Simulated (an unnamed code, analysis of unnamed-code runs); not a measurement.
# Li2ZnCl4 (Fd-3m): V_Li, q = −1, part 2 of 2

Aim: the structure, spin and electronic states of V_Li in Li2ZnCl4 (Fd-3m) with charge −1. The model is a cell of 56 host atoms with 1 Li taken out.

unnamed code; plane-wave PAW DFT, PBEsol; relaxation and single points of a defect supercell at fixed charge in a uniform background.

So far: Starting point; Relaxing the atoms, PBEsol.

## (3) Single point on the relaxed structure

Level of this step: plane-wave PAW DFT, PBEsol; single point of a charged defect supercell on the structure relaxed with PBEsol; PAW set soft_1 (unnamed code).

This run also reports how far each state near the gap is spread.

qm1.point/input.yaml

```yaml
crystal:
  checkpoint: "../qm1.relax_smeared.run"
  host: checkpoint
total_charge: -1
basis:
  ecutwfc: 420
  xc_grid: 2
hamiltonian:
  xc: pbesol
  pseudopotentials: { kind: paw, paw: { folder: soft_1 }, xc_functional: pbe }
kpoints:
  mp_grid: { grid: [1, 1, 1] }
scf:
  occupations: { method: fermi_dirac, width: 0.01 }
  max_iter: 80
output:
  forces: true
  eigenvalues: true
  charged_corrections:
    epsilon: 3.24
    static_epsilon: 8.04
    defect_position: [0.625, 0.625, 0.625]
  eigenstates: { localisation: true }
  populations: true
  band_densities: [{ bands: [v1, v1] }, { bands: [c1, c1] }]
  write_density: true
  write_potential: true
  volumetric_format: npy
checkpoint:
  read: "../qm1.relax_smeared.run"
  write: "../qm1.point.run"
  compress: false
  write_wavefunctions: false
  write_every: 100000
```

Command:

```
dft run input.yaml --threads 4 --pin off --max-ram 7536MiB --backend cpu --events-out ev --progress --plain --runs-dir out
```

Numbers of over 12 decimals in the logs are rounded to 6 here.

Log:

```text
[...]
crystal.checkpoint: the structure is that of <dir>, a `relax` run, at its step 5: its result, under pbesol at a charge of -1 e; 55 atoms read, 0 with a starting moment; crystal.structure_sha256 for this input is
[...]
Crystal: 55 atoms, lattice volume = 1071.315 Å³
Basis set: ecut = 420 eV, 20863 PW (Γ), exchange–correlation on 144×144×144 points (8 copies of the dense FFT grid, shifted against one another)
Bands: 238, of which v1, the nominal top of the filled ones, is band 183 counted from 1 (182 counted from 0)
Symmetry: 1 space group operations
[...]
k-points: 1
[...]
Stability of the state it starts from, as read at its close in the unpolarized treatment: not read negative (Ritz values of 1 − χ₀K, real part plus size of imaginary part, from 1.1 to 1.2, by its mixing steps under no symmetry)
[...]
SCF iter   1: F=—  HF=-63316.387669 eV  |F-HF|=—  |Δ(HF+E_count)|=         —  Δρ=8.58e-7  dr2=1.07e-8  ethr=9.18e-12  ⟨swp⟩=4.0  Hψ=581  notcnv=0
[...]
SCF iter   2: F=-63316.387669 eV  HF=-63316.387669 eV  |F-HF|=1.49e-9  |Δ(HF+E_count)|=   1.51e-9  Δρ=4.76e-7  dr2=3.75e-9  ethr=2.92e-12  ⟨swp⟩=7.0  Hψ=1189  notcnv=0
SCF 1 converged in 2 iterations: F = -63316.387669 eV  dr2 = 3.75e-9
[...]
SCF converged after 2 iterations
Free energy (F): -63316.387669 eV
[...]
Internal energy: -63316.387669 eV  (E = F + TS)
E sigma→0 (E₀):  -63316.387669 eV
Fermi energy:    4.259927 eV
[...]
--- Forces (eV/Å), atoms counted from 1 ---
  atom   1  Li     0.00000811    -0.00005149    -0.00049101
  atom   2  Li     0.00040824    -0.00027051    -0.00064400
  [... 1 atom left out ...]
  atom   4  Li     0.00051113     0.00010984     0.00028465
  [... 1 atom left out ...]
  atom   6  Li    -0.00038540    -0.00055117    -0.00099545
  [... 7 atoms left out ...]
  atom  14  Li    -0.00052207    -0.00083755     0.00017452
  [... 10 atoms left out ...]
  atom  25  Cl    -0.00081859     0.00124381    -0.00016248
  [... 13 atoms left out ...]
  atom  39  Cl     0.00134616    -0.00037942    -0.00017317
  [... 3 atoms left out ...]
  atom  43  Cl    -0.00000235     0.00084971     0.00010921
  [... 3 atoms left out ...]
  atom  47  Cl    -0.00068108     0.00019487     0.00033648
  [... 2 atoms left out ...]
  atom  50  Cl     0.00000402    -0.00093696     0.00008391
  [... 4 atoms left out ...]
  atom  55  Cl     0.00107928     0.00001004    -0.00060290
  max |Σ_I F_I| component: 2.26e-5 eV/Å
--- Charged-cell corrections in eV (Makov–Payne, q = -1.000 e, ε = 3.240 of the electrons, 8.040 with the ions) ---
[...]
E_corr1          = +0.616182  (monopole, q²α_M/2εL)
  F Makov-Payne    = n/a  (the rows are of the electrons' constant alone; dft place-levels tells what screens the charge)
[...]
--- Band table (eV) ---
[...]
--- Löwdin populations: 55 sites ---
  site symbol       q [e]
     0     Li      2.3520
     1     Li      2.3523
  [... 1 atom left out ...]
     3     Li      2.3520
  [... 1 atom left out ...]
     5     Li      2.3520
  [... 7 atoms left out ...]
    13     Li      2.3520
  [... 10 atoms left out ...]
    24     Cl      7.6073
  [... 13 atoms left out ...]
    38     Cl      7.6072
  [... 3 atoms left out ...]
    42     Cl      7.6072
  [... 3 atoms left out ...]
    46     Cl      7.6073
  [... 2 atoms left out ...]
    49     Cl      7.6073
  [... 4 atoms left out ...]
    54     Cl      7.6073
  spilling = 0.006714 (of n_electrons = 366.000000)
--- Band densities, each state counted as filled ---
  window                                       electrons  max residual (eV)  cut levels
  bands: [v1, v1]                               2.000000             1.2e-9           0
  bands: [c1, c1]                               2.000000             1.4e-5           0
```

Run time: 4.7 s. Hardware: 4 threads of Arm Neoverse V2, shared host; peak memory 1.1 GiB.

From eigenstates.tsv, first k-point; energies on the run's zero. The participation number counts the atoms that a state is spread over, of 55; bands count from 0.

| spin | band | energy (eV) | occupation | participation | largest share on | share |
| --- | --- | --- | --- | --- | --- | --- |
| both | 177 | 1.931 | 2.00 | 14.8 | Cl50 | 0.10 |
| both | 178 | 2.141 | 2.00 | 30.3 | Cl43 | 0.06 |
| both | 179 | 2.141 | 2.00 | 30.3 | Cl47 | 0.06 |
| both | 180 | 2.176 | 2.00 | 7.8 | Cl25 | 0.20 |
| both | 181 | 2.176 | 2.00 | 7.8 | Cl55 | 0.23 |
| both | 182 | 2.224 | 2.00 | 19.4 | Cl47 | 0.09 |
| both | 183 | 6.295 | 0.00 | 36.3 | Zn20 | 0.06 |
| both | 184 | 6.431 | 0.00 | 33.8 | Zn16 | 0.06 |
| both | 185 | 7.982 | 0.00 | 15.7 | Zn20 | 0.15 |
| both | 186 | 8.015 | 0.00 | 15.4 | Zn16 | 0.15 |
| both | 187 | 8.069 | 0.00 | 16.9 | Zn18 | 0.14 |

Under PBEsol at the zone centre alone, the highest filled state is spread over 19 of 55 atoms, and the lowest empty one, 4.07 eV above it, is spread over 36 of 55 atoms.

Löwdin populations of the atoms near the centre, and their excess over far atoms of the same element, which can also hold differences between inequivalent host sites (the log counts sites from 0):

| atom | distance from the centre (Å) | electrons | excess |
| --- | --- | --- | --- |
| Cl55 | 2.55 | 7.607 | 0.003 |
| Cl43 | 2.55 | 7.607 | 0.003 |
| Cl25 | 2.55 | 7.607 | 0.003 |
| Cl39 | 2.56 | 7.607 | 0.003 |
| Cl50 | 2.56 | 7.607 | 0.003 |
| Cl47 | 2.56 | 7.607 | 0.003 |
| Li6 | 3.49 | 2.352 | -0.001 |
| Li14 | 3.50 | 2.352 | -0.001 |

Smooth density of the highest filled band in the ac plane at fractional y = 0.625, through the centre, with atoms of Li and Cl within 0.45 Å of it.

Ten steps, logarithmic in the rise over the least value, from '_' (0.000 Å⁻³) to '@' (0.085 Å⁻³), each cell a mean:
```
____..--++==::__________________--**####**==..____......__
..::..==##**==::________________::**@@@@%%++--..______....
--++++==****==::____________::==****##%%##++--..____..__..
--++**++::--::..____________--**%%@@@@++--::..__________..
..--++==::__________________::++##@@%%**--________....____
____::::..__________..::::..__::==****++--..____..::----::
::______________..__--****++::__..::::::::::::....++****==
==::________..--======%%@@##++::______....--==++==**@@%%##
==::________::==##%%##%%@@%%**--..______..--**%%%%**%%@@##
--..________::++##@@@@**####++--..______..--**%%@@%%++**++
..__________..==**%%%%++::----::........__::==##%%##--::::
______________..--++++--____....::--====::__..--====::____
______::----::____..::..______..==**####++--____....______
__....--++**==::________________--##@@@@%%++::____________
::==++==++**++--..________..::==++**##%%##++::____________
::++****--==--::..__..____..--**%%@@%%==--::..____________
..==++**==__..........______--++##%%%%++::________________
__::----::________..::::..__..--++****==::________......__
______....________..==++==::____::::::::..______..--==--::
..______________....==****==..__________________::++****==
::..________..::==++====++==..______________..----==****==
..__________..::++****==....________________::==**++----::
______________..--++++==..________......____..==****==..__
______..::..____..::--::..______::--====--..__..------..__
```
Columns run along a (10.2 Å), rows up along c (10.2 Å). Atoms in or near the plane, at fractional coordinates: Li at (0.38, 0.38), Li at (0.87, 0.87), Li at (0.13, 0.13), Cl at (0.38, 0.62), Cl at (0.88, 0.12), Cl at (0.37, 0.13), Cl at (0.88, 0.63), Cl at (0.13, 0.37), Cl at (0.63, 0.88), Cl at (0.12, 0.88), Cl at (0.62, 0.38).

Smooth density of the lowest empty band in the ac plane at fractional y = 0.625, through the centre, with atoms of Li and Cl within 0.45 Å of it.

Ten steps, logarithmic in the rise over the least value, from '_' (0.00 × 1e-2 Å⁻³) to '@' (1.16 × 1e-2 Å⁻³), each cell a mean:
```
****==::--::____..::==++**####**--++**++--__..::::==++****
++==::++%%##==__--==++******++--**@@@@%%++..::--::--==++**
----**##@@@@++::==++++++++++----%%@@%%##==::----==**======
__++%%@@@@%%--==******++++==..--##%%++--==++++==--++==----
__--**%%##==++######**==--::..__--==::==++******++----::::
____..::--++######**==::....______..--++********++==::..__
__..--==**######++--==++--____..::--==++++******++::::::__
__--==++**##**++--##@@@@##--__::----====++++++++--==####==
..==++******++::**@@@@%%**::::--============--::==##@@@@++
==******++++--..**@@%%++--============----::..--##@@@@%%==
**####**++--::__--++++::++****++++====--::..__::**%%##====
####**==::..________..==++******++++--::....____..::--++##
##**--==++--____..::--==++******++==::..____..::--==++####
++--##@@@@##--__::------==++**++++--==##++....--==++******
::**@@@@%%##--::==--++**--====----++##@@##----==++++**++++
__**@@%%**::--==++==--==----::..**@@@@@@##--++****++++==--
__--**++::==++******++----::....++%%%%##--++####**++==--::
______..--++********==--....____..------++######**==::....
..::::--++********++::----..__..::--==**######++--====--__
..::::----++**++++----##%%++__::==++++**##**++--##@@@@**::
------**++--====::++##@@@@##..==++********++::##@@@@%%**..
++++====++::--..--##@@@@%%++==********++==--::##@@%%++::--
****++==--::::__..++####++==**####**++==--..__==**++::==++
****++==::....______..::++**####**==::..________..::==++**
```
Columns run along a (10.2 Å), rows up along c (10.2 Å). Atoms in or near the plane, at fractional coordinates: Li at (0.38, 0.38), Li at (0.87, 0.87), Li at (0.13, 0.13), Cl at (0.38, 0.62), Cl at (0.88, 0.12), Cl at (0.37, 0.13), Cl at (0.88, 0.63), Cl at (0.13, 0.37), Cl at (0.63, 0.88), Cl at (0.12, 0.88), Cl at (0.62, 0.38).

Electrostatic potential energy in the ac plane at fractional y = 0.625, through the centre, with atoms of Li and Cl within 0.45 Å of it. With pseudopotentials it is smooth inside the atoms' cores, unlike the true potential.

Ten even steps from '0' (-37 eV) to '9' (10 eV), each cell a mean:
```
99767899999999988778999988899
97201589999999986212699865789
84000279999999983000388731378
86100389999999984000488731378
98655789999999998545899876789
99999988999999999999999988899
99999998887789999999999987789
99999999851148999999999721158
99999999710015999999999400028
99999999820016999999999610038
99999999974468999999999864578
89999999998889999999999999998
88888899998889999878999999999
98521489975358985213799999999
96100168862037872000489999999
97200168874358983000589999999
98633689988789997545889999999
99988899999999999988888999999
99888899986689999999998888899
98755789830137999999998731258
88411588610016999999998500027
88522689720027999999999600027
98877899975578999999999853368
99988999999999889999999988899
```
Columns run along a (10.2 Å; values clipped at the 3rd and 97th percentile), rows up along c (10.2 Å). Atoms in or near the plane, at fractional coordinates: Li at (0.38, 0.38), Li at (0.87, 0.87), Li at (0.13, 0.13), Cl at (0.38, 0.62), Cl at (0.88, 0.12), Cl at (0.37, 0.13), Cl at (0.88, 0.63), Cl at (0.13, 0.37), Cl at (0.63, 0.88), Cl at (0.12, 0.88), Cl at (0.62, 0.38).

From the caveats of place-levels on the PBEsol run of this state at the zone centre alone, each cut to its opening words:

- charge −1: it parts from the run at its places by a charge that spreads by about 3 Å along one vector (1.8 Å or more is wide), by its potential at epsilon 3.24, taken for [...]
- charge −1: its only k-point is the zone centre, where a defect's energies can be off by tenths of an eV or more

## (4) Results

```
charge                                                                 : −1
total moment                                                           : none, the run has no spin polarisation
energy gained in the first finished relaxation of this state as set up : 0.54 eV, from the randomly displaced start
largest displacement from the ideal sites                              : 0.13 Å
atoms nearest to the centre                                            : Cl 2.55, Cl 2.55, Cl 2.55, Cl 2.56, Cl 2.56, Cl 2.56 Å
highest filled state at the first k-point                              : spread over 19 of 55 atoms
lowest empty state at the first k-point                                : 4.07 eV above it, spread over 36 of 55 atoms
```

**Reading.** At charge −1 the cell relaxes by 0.54 eV from its start (a figure that depends in part on that start) in its first finished relaxation; after the last one (PBEsol) atoms stand up to 0.13 Å from the ideal sites; at the first k-point the highest filled state is spread over 19 of 55 atoms and the lowest empty one lies 4.07 eV above it. place-levels (PBEsol) holds charge −1 at 0 μB, and puts (0/−1) at 0.37 eV above the valence top, with a gap of 4.19 eV. The energy fell by 0.541 eV from the randomly displaced start; against the sites as typed, Li8 ends farthest off, by 0.13 Å, once the mean shift is taken out. Against a neutral run at the same places, place-levels reads the difference in charge as wide (2.95 Å where it is widest against the cell, wide from 1.77 Å); the carrier so read can be that of either run. Limits: sampling at the zone centre alone can move energies of charged and open-shell states by tenths of an eV or more in cells of this size; PBEsol makes the gap too small and tends to spread out bound carriers.

[Logs are printed without paths, hosts, clocks, repeated set-up lines and the standing remarks that a program may print on its own settings, such as how far it seeks lower states.]

[Hosts, paths, dates, database ids (printed as entryN), source tags and the programs' standing remarks are cut or masked in the printed files.]

[A defect's name tells the site on which it was built; relaxed atoms can leave that site.]

[For some hosts the program warned that the k-mesh of the response run may be too coarse for force constants and the static dielectric constant; such warnings are not shown here.]
